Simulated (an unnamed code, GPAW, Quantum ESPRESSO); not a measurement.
# Monolayer T-CoS2: surface electronic structure, part 4 of 7

Aim: the bands that angle-resolved photoemission would see on monolayer T-CoS2, and the vacuum level.

unnamed code, Quantum ESPRESSO 7.5 and GPAW 26.7.0; DFT, LDA, plane-wave PAW, default files, scalar-relativistic (the session's first sound run).

So far, work function, upper face (eV): step 2 (layer-resolved bands, DOS and potential, LDA) 5.98; step 4 (Quantum ESPRESSO: planar potential) 6.01.

## Step 5: Projected DOS and spectra

Level of this step: DFT, LDA, plane waves, ultrasoft GBRV pseudopotentials, scalar-relativistic (Quantum ESPRESSO).

projwfc.x splits the states by atom and shell, which the spectra need, since each shell has its own cross section.

projwfc.in

```
&projwfc
  prefix = 'pes'
  outdir = './tmp'
  filpdos = 'pes'
  ngauss = 0
  degauss = 0.01102
  DeltaE = 0.05
  Emin = -31.09
  Emax = 10.91
/
```

Started as:

```
> OMP_NUM_THREADS=1 mpirun -n 8 projwfc.x -in projwfc.in > projwfc.out
```

The program printed:

```text
[banner, memory and clock lines left out]
Program PROJWFC v.7.5 starts

          URL

     ./tmp/pes.save/

     IMPORTANT: XC functional enforced from input :
     Exchange-correlation= PZ
                           (   1   1   0   0   0   0   0)
     Any further DFT definition will be discarded
     Please, verify this is what you really want

     Check: negative core charge=   -0.000009

     negative rho (up, down):  6.510E-05 6.510E-05

     Gaussian broadening (read from input): ngauss,degauss=   0    0.011020

     Calling projwave ....
     one sub-group per band group will be used

     linear algebra parallelized on   4 procs

  Problem Sizes
  natomwfc =           21
  nx       =           11
  nbnd     =           23
  nkstot   =           74
  npwx     =          573
  nkb      =           54

     Atomic states used for projection
     (read from pseudopotential files):

     state #   1: atom   1 (S  ), wfc  1 (l=0 m= 1)
     state #   2: atom   1 (S  ), wfc  2 (l=1 m= 1)
     state #   3: atom   1 (S  ), wfc  2 (l=1 m= 2)
     state #   4: atom   1 (S  ), wfc  2 (l=1 m= 3)
     state #   5: atom   2 (Co ), wfc  1 (l=0 m= 1)
     state #   6: atom   2 (Co ), wfc  2 (l=1 m= 1)
     state #   7: atom   2 (Co ), wfc  2 (l=1 m= 2)
     state #   8: atom   2 (Co ), wfc  2 (l=1 m= 3)
     state #   9: atom   2 (Co ), wfc  3 (l=2 m= 1)
     state #  10: atom   2 (Co ), wfc  3 (l=2 m= 2)
     state #  11: atom   2 (Co ), wfc  3 (l=2 m= 3)
     state #  12: atom   2 (Co ), wfc  3 (l=2 m= 4)
     state #  13: atom   2 (Co ), wfc  3 (l=2 m= 5)
     state #  14: atom   2 (Co ), wfc  4 (l=0 m= 1)
     state #  15: atom   2 (Co ), wfc  5 (l=1 m= 1)
     state #  16: atom   2 (Co ), wfc  5 (l=1 m= 2)
     state #  17: atom   2 (Co ), wfc  5 (l=1 m= 3)
     state #  18: atom   3 (S  ), wfc  1 (l=0 m= 1)
     state #  19: atom   3 (S  ), wfc  2 (l=1 m= 1)
     state #  20: atom   3 (S  ), wfc  2 (l=1 m= 2)
     state #  21: atom   3 (S  ), wfc  2 (l=1 m= 3)

 k =   0.0000000000  0.0000000000  0.0000000000
==== e(   1) =   -95.31876 eV ====
     psi = 0.981*[#   5]+0.007*[#   2]+0.007*[#  19]+0.002*[#   1]+0.002*[#  18]

    |psi|^2 = 1.000
==== e(   2) =   -59.09226 eV ====
     psi = 0.996*[#   6]+0.001*[#   1]+0.001*[#  18]
    |psi|^2 = 1.000
==== e(   3) =   -59.02002 eV ====
     psi = 0.498*[#   7]+0.498*[#   8]+0.002*[#  16]+0.002*[#  17]
    |psi|^2 = 1.000
==== e(   4) =   -59.02002 eV ====
     psi = 0.498*[#   7]+0.498*[#   8]+0.002*[#  16]+0.002*[#  17]
    |psi|^2 = 1.000
==== e(   5) =   -16.46287 eV ====
     psi = 0.371*[#  14]+0.296*[#   1]+0.296*[#  18]+0.014*[#   2]+0.014*[#  19]
          +0.007*[#   5]
    |psi|^2 = 1.000
==== e(   6) =   -14.39173 eV ====
     psi = 0.390*[#  15]+0.302*[#   1]+0.302*[#  18]+0.003*[#   6]+0.001*[#   2]
          +0.001*[#  19]
    |psi|^2 = 0.999
==== e(   7) =    -6.89663 eV ====
     psi = 0.333*[#   2]+0.333*[#  19]+0.204*[#   9]+0.047*[#   1]+0.047*[#  18]
          +0.017*[#  14]+0.006*[#   5]
    |psi|^2 = 0.986
==== e(   8) =    -4.98509 eV ====
     psi = 0.235*[#  12]+0.235*[#  13]+0.102*[#  10]+0.102*[#  11]+0.077*[#   3]
          +0.077*[#   4]+0.077*[#  20]+0.077*[#  21]
    |psi|^2 = 0.985
==== e(   9) =    -4.98509 eV ====
     psi = 0.235*[#  12]+0.235*[#  13]+0.102*[#  10]+0.102*[#  11]+0.077*[#   3]
          +0.077*[#   4]+0.077*[#  20]+0.077*[#  21]
    |psi|^2 = 0.985
==== e(  10) =    -2.80007 eV ====
     psi = 0.340*[#  10]+0.340*[#  11]+0.149*[#  12]+0.149*[#  13]
    |psi|^2 = 0.976
==== e(  11) =    -2.80007 eV ====
     psi = 0.340*[#  10]+0.340*[#  11]+0.149*[#  12]+0.149*[#  13]
    |psi|^2 = 0.976
==== e(  12) =    -2.56463 eV ====
     psi = 0.494*[#   2]+0.494*[#  19]+0.004*[#   1]+0.004*[#  18]
    |psi|^2 = 0.997
==== e(  13) =    -1.91725 eV ====
     psi = 0.765*[#   9]+0.092*[#   2]+0.092*[#  19]+0.011*[#   1]+0.011*[#  18]
          +0.008*[#  14]+0.002*[#   5]
    |psi|^2 = 0.980
==== e(  14) =    -0.36816 eV ====
     psi = 0.238*[#   3]+0.238*[#   4]+0.238*[#  20]+0.238*[#  21]+0.023*[#  16]
          +0.023*[#  17]
    |psi|^2 = 0.996
==== e(  15) =    -0.36816 eV ====
     psi = 0.238*[#   3]+0.238*[#   4]+0.238*[#  20]+0.238*[#  21]+0.023*[#  16]
          +0.023*[#  17]
    |psi|^2 = 0.996
==== e(  16) =     2.00018 eV ====
     psi = 0.172*[#   3]+0.172*[#   4]+0.172*[#  20]+0.172*[#  21]+0.107*[#  12]
          +0.107*[#  13]+0.046*[#  10]+0.046*[#  11]
    |psi|^2 = 0.994
[...]
psi = 0.172*[#   3]+0.172*[#   4]+0.172*[#  20]+0.172*[#  21]+0.107*[#  12]
          +0.107*[#  13]+0.046*[#  10]+0.046*[#  11]
[...]
psi = 0.038*[#  14]+0.009*[#   1]+0.009*[#  18]+0.005*[#   2]+0.005*[#  19]
          +0.004*[#   9]
[...]
psi = 0.003*[#  15]
[...]
psi = 0.048*[#  14]+0.011*[#   1]+0.011*[#  18]+0.006*[#   2]+0.006*[#  19]
          +0.003*[#   9]
[...]
psi = 0.196*[#  15]+0.071*[#   1]+0.071*[#  18]
[...]
psi = 0.239*[#  15]+0.073*[#   1]+0.073*[#  18]+0.001*[#   2]+0.001*[#  19]

[...]
psi = 0.109*[#  14]+0.025*[#   1]+0.025*[#  18]+0.009*[#   2]+0.009*[#  19]

[...]
k =   0.0000000000  0.0641500299  0.0000000000
[...]
psi = 0.980*[#   5]+0.007*[#   2]+0.007*[#  19]+0.002*[#   1]+0.002*[#  18]
          +0.001*[#  16]+0.001*[#  17]
[...]
psi = 0.996*[#   6]
[...]
psi = 0.498*[#   7]+0.498*[#   8]+0.001*[#  16]+0.001*[#  17]
[...]
psi = 0.498*[#   7]+0.498*[#   8]+0.002*[#  16]+0.002*[#  17]
[...]
+0.011*[#  16]+0.011*[#  17]+0.007*[#   5]+0.001*[#   3]+0.001*[#   4]
          +0.001*[#  20]+0.001*[#  21]
[...]
+0.001*[#  19]
[...]
+0.017*[#  14]+0.006*[#   5]
[...]
+0.077*[#   4]+0.077*[#  20]+0.077*[#  21]+0.013*[#   2]+0.013*[#  19]
          +0.003*[#  15]
[...]
+0.078*[#   4]+0.078*[#  20]+0.078*[#  21]
[...]
+0.007*[#   4]+0.007*[#  20]+0.007*[#  21]+0.002*[#   2]+0.002*[#  19]
          +0.001*[#   9]
[...]
+0.006*[#   4]+0.006*[#  20]+0.006*[#  21]
[...]
+0.003*[#   4]+0.003*[#  20]+0.003*[#  21]+0.003*[#   1]+0.003*[#  18]
          +0.002*[#  12]+0.002*[#  13]+0.001*[#   6]
[...]
+0.012*[#  14]+0.007*[#   3]+0.007*[#   4]+0.007*[#  20]+0.007*[#  21]
          +0.002*[#   5]+0.002*[#  10]+0.002*[#  11]+0.002*[#  16]+0.002*[#  17]
[...]
psi = 0.497*[#   7]+0.497*[#   8]
[...]
+0.002*[#   3]+0.002*[#   4]+0.002*[#  20]+0.002*[#  21]
[...]
+0.024*[#  21]+0.010*[#  14]+0.003*[#  16]+0.003*[#  17]
[...]
+0.007*[#   5]+0.003*[#   2]+0.003*[#  19]+0.001*[#   9]
[...]
+0.003*[#   4]+0.003*[#  20]+0.003*[#  21]+0.001*[#   5]
[...]
+0.006*[#  20]+0.006*[#  21]+0.002*[#  10]+0.002*[#  11]
[...]
k =   0.0000000000  0.4490502094  0.0000000000
[...]
psi = 0.496*[#   7]+0.496*[#   8]+0.002*[#   2]+0.002*[#  19]
[...]
psi = 0.497*[#   7]+0.497*[#   8]
[...]
+0.003*[#   5]+0.001*[#   7]+0.001*[#   8]+0.001*[#  15]
[...]
+0.005*[#   3]+0.005*[#   4]+0.005*[#  20]+0.005*[#  21]
[...]
+0.017*[#  20]+0.017*[#  21]+0.002*[#  16]+0.002*[#  17]
[...]
+0.005*[#   3]+0.005*[#   4]+0.005*[#  20]+0.005*[#  21]
[...]
psi = 0.004*[#  15]+0.003*[#  14]+0.002*[#  10]+0.002*[#  11]
[...]
k =   0.0000000000  0.5132002394  0.0000000000
[...]
psi = 0.496*[#   7]+0.496*[#   8]+0.002*[#   2]+0.002*[#  19]
[...]
psi = 0.497*[#   7]+0.497*[#   8]
[...]
k =   0.0000000000 -0.5773502693  0.0000000000
[...]
psi = 0.497*[#   7]+0.497*[#   8]
[...]
k =   0.0555555556  0.0962250449  0.0000000000
[...]
psi = 0.996*[#   6]
[...]
psi = 0.007*[#  15]
[...]
k =   0.0555555556  0.1603750748  0.0000000000
[...]
psi = 0.996*[#   6]
[...]
psi = 0.498*[#   7]+0.498*[#   8]
[...]
k =   0.0555555556  0.2245251047  0.0000000000
[...]
psi = 0.996*[#   6]
[...]
psi = 0.498*[#   7]+0.498*[#   8]
[...]
k =   0.0555555556  0.2886751346  0.0000000000
[...]
psi = 0.996*[#   6]
[...]
k =   0.0555555556  0.3528251646  0.0000000000
[...]
psi = 0.995*[#   6]
[...]
psi = 0.497*[#   7]+0.497*[#   8]+0.001*[#   2]+0.001*[#  19]
[...]
psi = 0.497*[#   7]+0.497*[#   8]+0.001*[#  16]+0.001*[#  17]
[...]
k =   0.0555555556  0.4169751945  0.0000000000
[...]
psi = 0.995*[#   6]
[...]
psi = 0.497*[#   7]+0.497*[#   8]+0.002*[#   2]+0.002*[#  19]
[...]
psi = 0.497*[#   7]+0.497*[#   8]
[...]
k =   0.0555555556  0.4811252244  0.0000000000
[...]
psi = 0.496*[#   7]+0.496*[#   8]+0.002*[#   2]+0.002*[#  19]
[...]
psi = 0.497*[#   7]+0.497*[#   8]
[...]
k =   0.0555555556  0.5452752543  0.0000000000
[...]
psi = 0.496*[#   7]+0.496*[#   8]+0.002*[#   2]+0.002*[#  19]
[...]
psi = 0.497*[#   7]+0.497*[#   8]
[...]
+0.003*[#  21]+0.002*[#   7]+0.002*[#   8]
[...]
+0.002*[#  13]+0.001*[#   7]+0.001*[#   8]
[...]
+0.089*[#  21]+0.037
[... cut ...]
[...]
+0.056*[#  11]+0.013*[#  16]+0.013*[#  17]
[...]
k =   0.1111111111  0.4490502094  0.0000000000
[...]
psi = 0.496*[#   7]+0.496*[#   8]+0.002*[#   2]+0.002*[#  19]
[...]
psi = 0.497*[#   7]+0.497*[#   8]
[...]
+0.003*[#   5]+0.001*[#   7]+0.001*[#   8]
[...]
+0.013*[#  18]+0.005*[#   9]+0.003*[#   5]
[...]
+0.005*[#  17]+0.002*[#  14]+0.001*[#   6]
[...]
+0.009*[#  16]+0.009*[#  17]+0.007*[#   2]+0.007*[#  19]
[...]
+0.044*[#  21]+0.009*[#  16]+0.009*[#  17]+0.004*[#  14]
[...]
+0.007*[#  20]+0.007*[#  21]+0.001*[#  10]+0.001*[#  11]
[...]
+0.004*[#  18]+0.002*[#  14]+0.001*[#  10]+0.001*[#  11]
[...]
k =   0.1111111111  0.5132002394  0.0000000000
[...]
+0.003*[#  14]
[...]
psi = 0.496*[#   7]+0.496*[#   8]+0.002*[#   2]+0.002*[#  19]
[...]
psi = 0.497*[#   7]+0.497*[#   8]
[...]
+0.004*[#  21]+0.001*[#   7]+0.001*[#   8]+0.001*[#   5]
[...]
+0.006*[#   9]+0.005*[#   5]+0.004*[#  15]
[...]
+0.004*[#   1]+0.004*[#  18]
[...]
+0.009*[#  17]+0.003*[#  14]
[...]
+0.006*[#  15]+0.001*[#   9]
[...]
+0.011*[#   9]
[...]
+0.002*[#  14]
[...]
+0.009*[#  20]+0.009*[#  21]+0.002*[#  16]+0.002*[#  17]
[...]
+0.032*[#  21]+0.011*[#  14]+0.007*[#  16]+0.007*[#  17]
[...]
+0.002*[#  16]+0.002*[#  17]
[...]
+0.002*[#  17]+0.001*[#  15]
[...]
+0.003*[#  13]+0.001*[#  15]
[...]
+0.011*[#  20]+0.011*[#  21]+0.005*[#  12]+0.005*[#  13]
[...]
+0.003*[#  10]+0.003*[#  11]
[...]
+0.001*[#  13]
[...]
k =   0.1111111111  0.5773502693  0.0000000000
[...]
psi = 0.982*[#   5]+0.003*[#   3]+0.003*[#   4]+0.003*[#  20]+0.003*[#  21]
          +0.003*[#  14]
[...]
psi = 0.994*[#   6]+0.001*[#   3]+0.001*[#   4]+0.001*[#  20]+0.001*[#  21]

[...]
psi = 0.496*[#   7]+0.496*[#   8]+0.002*[#   2]+0.002*[#  19]
    |psi|^2 = 1.000
==== e(   4) =   -59.02884 eV ====
     psi = 0.497*[#   7]+0.497*[#   8]
    |psi|^2 = 1.000
==== e(   5) =   -13.62113 eV ====
     psi = 0.330*[#   1]+0.330*[#  18]+0.149*[#  16]+0.149*[#  17]+0.021*[#  15]
[...]
+0.002*[#   8]+0.002*[#  12]+0.002*[#  13]
    |psi|^2 = 0.999
==== e(   6) =   -13.49698 eV ====
     psi = 0.408*[#   1]+0.408*[#  18]+0.047*[#  14]+0.030*[#  10]+0.030*[#  11]
[...]
+0.002*[#  19]+0.002*[#   3]+0.002*[#   4]+0.002*[#  20]+0.002*[#  21]

    |psi|^2 = 0.999
==== e(   7) =    -7.87661 eV ====
     psi = 0.163*[#   3]+0.163*[#   4]+0.163*[#  20]+0.163*[#  21]+0.131*[#  14]
          +0.045*[#  10]+0.045*[#  11]+0.019*[#  12]+0.019*[#  13]+0.016*[#   2]
          +0.016*[#  19]+0.011*[#   1]+0.011*[#  18]+0.007*[#   9]+0.006*[#  16]
          +0.006*[#  17]+0.006*[#   5]
    |psi|^2 = 0.991
==== e(   8) =    -6.55958 eV ====
     psi = 0.153*[#   3]+0.153*[#   4]+0.153*[#  20]+0.153*[#  21]+0.131*[#  15]
          +0.043*[#  16]+0.043*[#  17]+0.032*[#   2]+0.032*[#  19]+0.027*[#  10]
          +0.027*[#  11]+0.021*[#   1]+0.021*[#  18]+0.002*[#   6]+0.001*[#   7]
          +0.001*[#   8]
    |psi|^2 = 0.994
==== e(   9) =    -4.91013 eV ====
     psi = 0.232*[#  10]+0.232*[#  11]+0.100*[#   3]+0.100*[#   4]+0.100*[#  20]
          +0.100*[#  21]+0.036*[#  15]+0.028*[#  12]+0.028*[#  13]+0.017*[#   2]
          +0.017*[#  19]
    |psi|^2 = 0.993
==== e(  10) =    -4.89952 eV ====
     psi = 0.162*[#   9]+0.147*[#   2]+0.147*[#  19]+0.140*[#  12]+0.140*[#  13]
          +0.040*[#   3]+0.040*[#   4]+0.040*[#  20]+0.040*[#  21]+0.019*[#  16]
          +0.019*[#  17]+0.017*[#  14]+0.010*[#   1]+0.010*[#  18]+0.002*[#  10]
          +0.002*[#  11]
    |psi|^2 = 0.977
==== e(  11) =    -3.74446 eV ====
     psi = 0.113*[#   3]+0.113*[#   4]+0.113*[#  20]+0.113*[#
```

This step gave:

```
share of occupied states in no projected shell : 0.0087 of the occupied states in the window
DOS at the Fermi level                         : 2.806 states/eV/cell
```

Maxima picked by a test of local sharpness, so broad peaks and shoulders can be missing; peaks within 0.45 eV of a curve's cut are left out. Valence peaks, by row:

```tsv
photon energy (eV)	binding energy (eV)	height (% of the maximum within 13 eV)	main shell	its share (%)
21.2	5.352	62.75	S 3p	81.08
21.2	3.802	100	S 3p	61.76
21.2	2.202	68.84	S 3p	65.35
21.2	1.002	99.28	Co 3d	55.84
21.2	0.4019	85.8	Co 3d	64.58
60	12.45	11.28	S 3s	67.49
60	3.802	73.64	Co 3d	85.28
60	2.102	47.63	Co 3d	83.91
60	1.002	100	Co 3d	92.27
60	0.4519	97.82	Co 3d	94.75
150	12.45	11.14	S 3s	66.57
150	5.252	28.86	Co 3d	65.34
150	3.802	74.2	Co 3d	83.96
150	2.102	48.05	Co 3d	82.52
150	1.002	100	Co 3d	91.53
150	0.4519	97.59	Co 3d	94.22
1487	12.5	77.74	S 3s	92.9
1487	5.302	46.6	S 3p	47.1
1487	3.802	84.5	Co 3d	61.4
1487	2.202	57.31	Co 3d	56.32
1487	1.052	100	Co 3d	75.9
1487	0.4519	91.56	Co 3d	83.63
9252	12.5	100	S 3s	97.11
9252	5.302	19.49	S 3s	46.31
9252	3.802	19.13	S 3p	35.98
9252	2.302	15.1	S 3s	40.71
9252	1.102	18.78	Co 3d	33.09
```

Spectra as before, but with a recipe of its own (widths, and in some runs the light), which changes peak heights and what is resolved: Gaussian 0.35 eV, Lorentzian 0.2 eV plus 0.05 times the binding energy, unpolarised light, analyser at 54.7°, emission 30° from the normal, Fermi edge at 300 K; some photon energies differ too.

(Continued in part 5 of 7.)

[Logs are printed without paths, hosts, clocks, repeated set-up lines and the standing remarks that a program may print on its own settings, such as how far it seeks lower states.]

[Hosts, paths, dates, database ids (printed as entryN), source tags and the programs' standing remarks are cut or masked in the printed files.]

[Maps of the electrostatic potential energy from the unnamed code leave out the sawtooth potential of an applied field or a dipole correction, so their vacuum need not be flat; work functions include it.]
